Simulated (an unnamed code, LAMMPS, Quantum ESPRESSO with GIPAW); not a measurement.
# NMR parameters of a model of borosilicate glass, Si4B6Ca2O19, part 3 of 3

LAMMPS, the unnamed code and Quantum ESPRESSO with GIPAW; PBE.

So far. Step 3 (Field gradients): The largest coupling is 7.7 MHz, on O19 (bridging B-O-Si).

### Step 5. Shieldings

Level of this step: DFT, PBE, plane-wave PAW (pslibrary 1.0.0 recipes), scalar-relativistic, GIPAW shieldings (Quantum ESPRESSO with GIPAW).

A weak, long-wave magnetic field induces currents, and the field that they make at each nucleus is its shielding.

nmr.in

```
&inputgipaw
  job = 'nmr'
  prefix = 'x'
  tmp_dir = './tmp/'
  restart_mode = 'from_scratch'
  verbosity = 'low'
  q_gipaw = 0.01
  spline_ps = .true.
  conv_threshold = 1.0d-12
  use_nmr_macroscopic_shape = .false.
  pawproj(1) = .true.
  pawproj(2) = .true.
  pawproj(3) = .true.
  pawproj(4) = .true.
/
```

On the command line:

```console
$ mpirun -np 4 gipaw.x -in nmr.in > nmr.out
```

The program printed:

```text
[banner, memory and clock lines left out]
[a note of our patched build left out]

     Parallelizing q-star over 1 images

     IMPORTANT: XC functional enforced from input :
     Exchange-correlation= PBE
                           (   1   4   3   4   0   0   0)
     Any further DFT definition will be discarded
     Please, verify this is what you really want

     Check: negative core charge=   -0.000004

     negative rho (up, down):  3.580E-04 0.000E+00
[...]
projs nearly linearly dependent: l=0  n1,n2= 1, 2  s=  0.99170024
[...]
alpha_pv=     76.2223 eV

     spline_ps is .false., expect some extrapolation errors

     q-space interpolation up to    60.00 Rydberg

     GIPAW job: nmr
     NMR macroscopic correction: no
[...]
Computing the magnetic susceptibility     isolve=0    ethr=  0.1000E-11
     Starting from scratch
     k-point #    1 of     4      pool #  1
[...]
End of magnetic susceptibility calculation

     f-sum rule (1st term):
          -159.6148          0.0009         -0.0041
             0.0009       -159.6046          0.0042
            -0.0033          0.0044       -159.6491

     f-sum rule (2nd term):
            -3.7294         -0.0012          0.0053
            -0.0012         -3.7422         -0.0041
             0.0049         -0.0043         -3.7136

     f-sum rule (should be  -163.3684):
          -163.3442         -0.0002          0.0012
            -0.0003       -163.3469          0.0001
             0.0016          0.0001       -163.3627

[... susceptibilities left out ...]
     Contributions to the NMR chemical shifts: -------------------------------

     Macroscopic shape contribution in ppm:                    0.00
             0.0000          0.0000          0.0000
             0.0000          0.0000          0.0000
             0.0000          0.0000          0.0000

     Core contribution in ppm:

     Atom  1  Si  pos: (  0.564791  0.698866  0.588165)  core sigma:         837.79
     Atom  2  Si  pos: (  0.612777  0.625555  0.208847)  core sigma:         837.79
     Atom  3  Si  pos: (  0.087106  0.017562  0.757577)  core sigma:         837.79
     Atom  4  Si  pos: (  0.714496  0.028435  0.059291)  core sigma:         837.79
     Atom  5  B   pos: (  0.449032  0.049038  0.821722)  core sigma:         165.26
     Atom  6  B   pos: (  0.050546  0.518603  0.318298)  core sigma:         165.26
     Atom  7  B   pos: (  0.125667  0.213461  0.420273)  core sigma:         165.26
     Atom  8  B   pos: (  0.687844  0.288412  0.339527)  core sigma:         165.26
     Atom  9  B   pos: (  0.948211  0.699036  0.614453)  core sigma:         165.26
     Atom 10  B   pos: (  0.523658  0.329985  0.629393)  core sigma:         165.26
     Atom 11  Ca  pos: (  0.286002  0.333061  0.045639)  core sigma:        1265.05
     Atom 12  Ca  pos: (  0.247220  0.799274  0.180557)  core sigma:        1265.05
     Atom 13  O   pos: (  0.452903  0.574632  0.086170)  core sigma:         271.07
     Atom 14  O   pos: (  0.210943  0.151885  0.279114)  core sigma:         271.07
     Atom 15  O   pos: (  0.615160  0.245793  0.498512)  core sigma:         271.07
     Atom 16  O   pos: (  0.523998  0.735084  0.378625)  core sigma:         271.07
     Atom 17  O   pos: (  0.556430  0.040777  0.985543)  core sigma:         271.07
[...]
Atom 31  O   pos: (  0.026492  0.681734  0.404359)  core sigma:         271.07

     Bare contribution in ppm:

     Atom  1  Si  pos: (  0.564791  0.698866  0.588165)  bare sigma:         -25.94
[...]
Atom  2  Si  pos: (  0.612777  0.625555  0.208847)  bare sigma:         -26.53
[...]
Atom  3  Si  pos: (  0.087106  0.017562  0.757577)  bare sigma:         -25.80
[...]
Atom  4  Si  pos: (  0.714496  0.028435  0.059291)  bare sigma:         -25.90
[...]
Atom  7  B   pos: (  0.125667  0.213461  0.420273)  Total sigma:          73.82
[...]
B       7    anisotropy:     37.12    eta:    0.7219
[...]
Atom  8  B   pos: (  0.687844  0.288412  0.339527)  Total sigma:          77.02
[...]
B       8    anisotropy:     -6.08    eta:    0.1095
[...]
Atom  9  B   pos: (  0.948211  0.699036  0.614453)  Total sigma:          72.78
[...]
B       9    anisotropy:      7.58    eta:    0.3983
[...]
Atom 10  B   pos: (  0.523658  0.329985  0.629393)  Total sigma:          76.04
[...]
B      10    anisotropy:      6.24    eta:    0.9984
[...]
Atom 11  Ca  pos: (  0.286002  0.333061  0.045639)  Total sigma:        1075.28
[...]
Ca     11    anisotropy:    -89.77    eta:    0.6833
[...]
Atom 12  Ca  pos: (  0.247220  0.799274  0.180557)  Total sigma:        1110.97
[...]
Ca     12    anisotropy:    109.36    eta:    0.1877
[...]
Atom 13  O   pos: (  0.452903  0.574632  0.086170)  Total sigma:         115.99
[...]
O      13    anisotropy:     72.70    eta:    0.3703
[...]
Atom 14  O   pos: (  0.210943  0.151885  0.279114)  Total sigma:          88.65
[...]
O      14    anisotropy:    115.76    eta:    0.7171
[...]
Atom 15  O   pos: (  0.615160  0.245793  0.498512)  Total sigma:         155.36
[...]
O      15    anisotropy:    161.37    eta:    0.8538
[...]
Atom 16  O   pos: (  0.523998  0.735084  0.378625)  Total sigma:         182.69
[...]
O      16    anisotropy:     60.31    eta:    0.2097
[...]
Atom 17  O   pos: (  0.556430  0.040777  0.985543)  Total sigma:         183.10
[...]
O      17    anisotropy:     59.59    eta:    0.3283
[...]
Atom 18  O   pos: (  0.038684  0.374315  0.428756)  Total sigma:         152.99
[...]
O      18    anisotropy:   -130.28    eta:    0.6566
[...]
Atom 19  O   pos: (  0.474846  0.853313  0.695923)  Total sigma:         216.90
[...]
O      19    anisotropy:     51.86    eta:    0.3908
[...]
Atom 20  O   pos: (  0.754479  0.761698  0.121597)  Total sigma:         192.68
[...]
O      20    anisotropy:     52.19    eta:    0.7149
[...]
Atom 21  O   pos: (  0.052316  0.745862  0.708716)  Total sigma:         166.11
[...]
O      21    anisotropy:   -107.84    eta:    0.8941
[...]
Atom 22  O   pos: (  0.731909  0.154552  0.229882)  Total sigma:         177.69
[...]
O      22    anisotropy:   -114.70    eta:    0.3942
[...]
Atom 23  O   pos: (  0.458442  0.234254  0.765455)  Total sigma:         138.02
[...]
O      23    anisotropy:   -107.98    eta:    0.6999
[...]
Atom 24  O   pos: (  0.718735  0.458056  0.288375)  Total sigma:         170.03
[...]
O      24    anisotropy:   -118.10    eta:    0.8480
[...]
Atom 25  O   pos: (  0.912063  0.088373  0.908640)  Total sigma:         207.02
[...]
O      25    anisotropy:     79.44    eta:    0.1139
[...]
Atom 26  O   pos: (  0.772035  0.688546  0.634747)  Total sigma:         171.93
[...]
O      26    anisotropy:   -122.27    eta:    0.1667
[...]
Atom 27  O   pos: (  0.483982  0.505754  0.634254)  Total sigma:         185.99
[...]
O      27    anisotropy:    -98.84    eta:    0.4131
[...]
Atom 28  O   pos: (  0.257667  0.033341  0.891254)  Total sigma:         166.74
[...]
O      28    anisotropy:     43.26    eta:    0.1576
[...]
Atom 29  O   pos: (  0.104042  0.528139  0.152982)  Total sigma:          50.69
[...]
O      29    anisotropy:    172.64    eta:    0.5635
[...]
Atom 30  O   pos: (  0.117929  0.122249  0.578521)  Total sigma:         191.80
[...]
O      30    anisotropy:    -84.50    eta:    0.4708
[...]
Atom 31  O   pos: (  0.026492  0.681734  0.404359)  Total sigma:         146.62
[...]
O      31    anisotropy:     65.60    eta:    0.2719
[...]
```

Hardware: 4 MPI ranks of Arm Neoverse V1, shared host.

This build of gipaw.x prints that it isn't audited and that its numbers are no references by themselves.

The f-sum rule, a check on cutoff and mesh, is missed by at most 0.024 electrons on its diagonal, or 7.8e-4 an atom.

### Step 6. Sites, surroundings and shifts

To read the numbers as a spectroscopist would, each atom is sorted by its first and second neighbours.

Shifts follow from reference lines fitted to measured solids with this functional and these files. 29Si: δ = (307.6 − σ) / 1.246, zero at TMS, fitted to 11 measured sites in Al2Si2O5(OH)4, Al2SiO5, BaSiO3, Li2Si2O5, LiAlSi2O6, Mg3Si4O10(OH)2, Na2Si2O5, SiO2 and SrLi2SiO4 and others, with a scatter of 1.4 ppm (standard error over the points kept); 11B: δ = (94.1 − σ) / 0.982, zero at BF3·OEt2, fitted to 4 measured sites in BN, Ca(BH4)2, CaB2Si2O8 and Na2Al2B2O7, with a scatter of 0.19 ppm (standard error over the points kept). Those crystals were relaxed in atoms and cell by the unnamed code on the PAW set used for this model (soft_1). The σ that goes into the lines is σ_iso plus the shape term of a spherical sample, 7.1 ppm here. No line is used for 43Ca: fewer than four measured compounds were at hand. The silicon line rests on four-coordinate oxides alone. NaBH4 (an ordered model of a disordered phase, 8 ppm off the line) was left out of the boron fit. Of the shifts, some of 29Si (fitted from -108.5 to -68 ppm) lie beyond the fitted range, where the error can exceed the scatter.

The shieldings hold no macroscopic shape term. Neighbours count within bond cut-offs, each next neighbour once, also across a shared edge; Qn counts bridges to any network cation, and angles are those at anions between two network cations; modifiers count anions within a fixed reach (Li 2.6, Na and Ca 3.0, Sr 3.2, Ba 3.4, K 3.45 Å to O), and bonds to H stay out of an anion's mean; (×n) marks like atoms. Qn is a tetrahedron with n bridging anions; a number in brackets is a coordination number. C_Q is for 11B, 17O and 43Ca.

```
atom       surroundings         further  mean bond (Å)  bridge angle (°)  σ_iso (ppm)  span (ppm)  δ_iso (ppm)  C_Q (MHz)   η_Q
 Si1                 Q4  next 3 B, 1 Si          1.628               147        441.7        51.0       -113.3          -     -
 Si2                 Q3  next 1 B, 2 Si          1.637               130        415.6       100.8        -92.4          -     -
 Si3                 Q4  next 3 B, 1 Si          1.636               139        431.9        17.1       -105.5          -     -
 Si4                 Q4  next 2 B, 2 Si          1.637               141        430.2        17.0       -104.1          -     -
  B5               B[4]  next 1 B, 3 Si          1.486               141         89.7        14.2         -2.8      -0.44  0.74
  B6               B[3]        next 2 B          1.380               127         71.5        50.0         15.8       2.31  0.57
  B7               B[3]  next 1 B, 1 Si          1.380               152         73.8        46.0         13.4       2.30  0.52
  B8               B[3]  next 1 B, 2 Si          1.371               144         77.0         6.3         10.2       2.48  0.11
  B9               B[3]  next 1 B, 2 Si          1.373               135         72.8         8.6         14.5       2.80  0.10
 B10               B[3]  next 2 B, 1 Si          1.374               139         76.0         8.3         11.2       2.30  0.18
Ca11              Ca[6]               -          2.443                 -         1075         110            -      -6.41  0.32
Ca12              Ca[7]               -          2.514                 -         1111         116            -       5.50  0.36
 O13  non-bridging Si-O       near 2 Ca          1.588                 -        116.0        81.7            -      -2.65  0.64
 O14   non-bridging B-O       near 2 Ca          1.345                 -         88.7       143.4            -       3.99  0.63
 O15     bridging B-O-B               -          1.377               137        155.4       207.3            -      -6.48  0.73
 O16   bridging Si-O-Si       near 1 Ca          1.670               126        182.7        64.5            -      -4.93  0.76
 O17    bridging B-O-Si       near 2 Ca          1.573               141        183.1        66.1            -      -6.40  0.47
 O18     bridging B-O-B               -          1.395               130        153.0       158.8            -      -5.95  0.62
 O19    bridging B-O-Si               -          1.500               161        216.9        58.6            -      -7.66  0.08
 O20   bridging Si-O-Si               -          1.640               125        192.7        64.6            -      -5.35  0.53
 O21    bridging B-O-Si               -          1.506               120        166.1       140.0            -       6.21  0.82
 O22    bridging B-O-Si               -          1.495               156        177.7       129.8            -      -6.95  0.66
 O23     bridging B-O-B       near 1 Ca          1.423               139        138.0       133.2            -      -6.20  0.07
 O24    bridging B-O-Si               -          1.503               140        170.0       151.5            -      -6.32  0.75
 O25   bridging Si-O-Si               -          1.642               142        207.0        82.5            -      -6.30  0.14
 O26    bridging B-O-Si               -          1.491               160        171.9       129.1            -      -6.72  0.54
 O27    bridging B-O-Si               -          1.507               142        186.0       112.4            -      -6.56  0.43
 O28    bridging B-O-Si       near 2 Ca          1.610               122        166.7        45.5            -      -5.36  0.56
 O29   non-bridging B-O       near 2 Ca          1.329                 -         50.7       205.1            -       3.37  0.71
 O30    bridging B-O-Si               -          1.499               174        191.8        97.8            -      -7.24  0.48
 O31     bridging B-O-B       near 1 Ca          1.402               125        146.6        71.5            -      -5.64  0.74
```

Gathered by surroundings (P_Q = |C_Q| (1 + η²/3)^½):

```
nucleus       surroundings  atoms  scale  mean (ppm)       range (ppm)  mean P_Q (MHz)
   29Si                 Q3      1  δ_iso       -92.4                 -               -
   29Si                 Q4      3  δ_iso      -107.6  -113.3 to -104.1               -
    11B               B[3]      5  δ_iso        13.0      10.2 to 15.8            2.49
    11B               B[4]      1  δ_iso        -2.8                 -            0.48
    17O   non-bridging B-O      2  σ_iso        69.7      50.7 to 88.7            3.94
    17O  non-bridging Si-O      1  σ_iso       116.0                 -            2.83
    17O     bridging B-O-B      4  σ_iso       148.2    138.0 to 155.4            6.42
    17O    bridging B-O-Si      9  σ_iso       181.1    166.1 to 216.9            6.94
    17O   bridging Si-O-Si      3  σ_iso       194.1    182.7 to 207.0            5.77
   43Ca              Ca[6]      1  σ_iso        1075                 -            6.52
   43Ca              Ca[7]      1  σ_iso        1111                 -            5.62
```

Simulated spectrum: 29Si MAS at 20 kHz, 16.4 T (138.8 MHz), lines broadened by 4 ppm; rigid lattice, with dipolar and J couplings left out.

δ (ppm), intensity and a bar:
```
    -75.5       0.00 
    -77.1       0.00 
    -78.7       0.00 
    -80.2       0.00 
    -81.8       0.00 
    -83.4       0.01 
    -84.9       0.01 
    -86.5       0.02 
    -88.0       0.04 #
    -89.6       0.15 #####
    -91.2       0.41 ############
    -92.3       0.54 ################
    -92.7       0.53 ################
    -94.3       0.29 #########
    -95.9       0.09 ###
    -97.4       0.04 #
    -99.0       0.04 #
   -100.5       0.11 ###
   -102.1       0.38 ###########
   -103.7       0.84 #########################
   -104.7       1.00 ##############################
   -105.2       0.97 #############################
   -106.8       0.57 #################
   -108.4       0.20 ######
   -109.9       0.14 ####
   -111.5       0.33 ##########
   -113.0       0.55 ################
   -113.3       0.55 #################
   -114.6       0.40 ############
   -116.2       0.14 ####
   -117.7       0.04 #
   -119.3       0.02 
   -120.9       0.01 
   -122.4       0.01 
   -124.0       0.01 
   -125.5       0.00 
   -127.1       0.00 
   -128.7       0.00 
   -130.1       0.00
```

Well-separated maxima, weaker and overlapping ones left out (ppm: height): -92.3: 0.54, -104.7: 1.00, -113.3: 0.55.

Simulated spectrum: 11B fast MAS, 20 T (273.3 MHz), central transition to second order, lines broadened by 1.2 ppm; rigid lattice, with dipolar and J couplings and satellite transitions left out.

δ (ppm), intensity and a bar:
```
     21.2       0.00 
     20.4       0.00 
     19.5       0.00 
     18.7       0.01 
     17.8       0.01 
     17.0       0.02 #
     16.1       0.07 ##
     15.3       0.26 ########
     14.4       0.49 ###############
     13.6       0.83 #########################
     13.1       0.93 ############################
     12.7       0.91 ###########################
     11.9       0.86 ##########################
     11.0       0.94 ############################
     10.5       1.00 ##############################
     10.2       0.97 #############################
      9.3       0.95 ############################
      8.5       0.79 ########################
      7.6       0.51 ###############
      6.8       0.30 #########
      5.9       0.09 ###
      5.1       0.04 #
      4.2       0.01 
      3.4       0.01 
      2.5       0.01 
      1.7       0.01 
      0.8       0.01 
      0.0       0.01 
     -0.9       0.02 #
     -1.8       0.13 ####
     -2.6       0.87 ##########################
     -2.8       0.98 #############################
     -3.5       0.49 ###############
     -4.3       0.05 #
     -5.2       0.01 
     -6.0       0.01 
     -6.9       0.00 
     -7.7       0.00 
     -8.5       0.00
```

Well-separated maxima, weaker and overlapping ones left out (ppm: height): 13.1: 0.93, 10.5: 1.00, -2.8: 0.98.

### Step 7. Beside measured glasses

The compositions differ from the model's, so these are comparisons of like units and no test of the model as a whole.

```
nucleus  unit  quantity  model, mean  atoms  measured                                      in                                                                                                                                                                              source
    11B  B[3]     δ_iso     13.0 ppm      5  17.4 ppm  0.124Na2O–0.124CaO–0.501B2O3–0.251SiO2  “Improved Magnetization Transfers among Quadrupolar Nuclei in Two-Dimensional Homonuclear Correlation NMR Experiments Applied to Inorganic Network Structures” (2020; pmc:7024165)
    11B  B[3]       P_Q     2.49 MHz      5  2.66 MHz  0.124Na2O–0.124CaO–0.501B2O3–0.251SiO2  “Improved Magnetization Transfers among Quadrupolar Nuclei in Two-Dimensional Homonuclear Correlation NMR Experiments Applied to Inorganic Network Structures” (2020; pmc:7024165)
    11B  B[4]     δ_iso     -2.8 ppm      1   0.4 ppm  0.124Na2O–0.124CaO–0.501B2O3–0.251SiO2  “Improved Magnetization Transfers among Quadrupolar Nuclei in Two-Dimensional Homonuclear Correlation NMR Experiments Applied to Inorganic Network Structures” (2020; pmc:7024165)
```

### Step 8. Results

| Item | Value |
| --- | --- |
| non-bridging anions per network cation | 0.30 |
| share of four-coordinate boron | 1 of 6 |
| 29Si in Q3 | 1 atom, mean δ_iso -92.4 ppm |
| 29Si in Q4 | 3 atoms, mean δ_iso -107.6 ppm |
| 11B, B with 3 neighbours | 5 atoms, mean δ_iso 13.0 ppm, mean P_Q 2.49 MHz |
| 11B, B with 4 neighbours | 1 atom, mean δ_iso -2.8 ppm, mean P_Q 0.48 MHz |
| 17O, non-bridging B-O | 2 atoms, mean σ_iso 69.7 ppm, mean P_Q 3.94 MHz |
| 17O, non-bridging Si-O | 1 atom, mean σ_iso 116.0 ppm, mean P_Q 2.83 MHz |
| 17O, bridging B-O-B | 4 atoms, mean σ_iso 148.2 ppm, mean P_Q 6.42 MHz |
| 17O, bridging B-O-Si | 9 atoms, mean σ_iso 181.1 ppm, mean P_Q 6.94 MHz |
| 17O, bridging Si-O-Si | 3 atoms, mean σ_iso 194.1 ppm, mean P_Q 5.77 MHz |
| 43Ca, Ca with 6 neighbours | 1 atom, mean σ_iso 1075 ppm, mean P_Q 6.52 MHz |
| 43Ca, Ca with 7 neighbours | 1 atom, mean σ_iso 1111 ppm, mean P_Q 5.62 MHz |

What this shows: The 31 atoms fall into 11 classes of surroundings; 29Si covers δ_iso -113.3 to -92.4 ppm over Q3 and Q4. The mean 29Si shift falls with the number of bridging anions, by 15 ppm per bridge from Q3 to Q4, the order on which Qn assignments rest, though the sites also differ in their next neighbours, which move the shift too. Higher coordination shields B: the mean shift drops by 16 ppm for each further neighbour, judged on single atoms in some classes. Planar BO3 has the far larger coupling (P_Q 2.5 against 0.5 MHz), which broadens its line and pulls it towards the narrow BO4 line, the more so the weaker the magnet. Non-bridging oxygens have smaller couplings than bridging ones (mean P_Q 3.6 against 6.6 MHz), as their bonds to the modifiers are more ionic. The cell shrank by 2.8 % in volume. Of the shifts compared, 11B in B[3] lies farthest from the measured value, by 4.4 ppm, and 11B in B[4] nearest, by 3.2 ppm. The shares of structural units belong to this one small cell, cooled at 20 K/ps, and are not those of a real glass; strain and the lack of motion tend to raise C_Q of tetrahedral and modifier sites. In tests on four oxide crystals this set-up gave field gradients 4 to 9 % above those of a second PAW code at oxygen, and 6 % below at Al in corundum. Semilocal functionals place the empty d states of Ca too low, which deshields neighbouring O and F too much. The k mesh (2×2×2, shifted) is coarse and was not converged for this cell.

[Banner, clock, file and message-heading lines were taken out of the pw.x and gipaw.x logs.]

[Logs are printed without paths, hosts, clocks, repeated set-up lines and the standing remarks that a program may print on its own settings, such as how far it seeks lower states.]

[Hosts, paths, dates, database ids (printed as entryN), source tags and the programs' standing remarks are cut or masked in the printed files.]

[Where a shifted k mesh is named, it is that of the shielding runs; field gradients and relaxations by the unnamed code can have run on the unshifted mesh.]

[This study's Quantum ESPRESSO runs used a patched development version (8.0dev).]
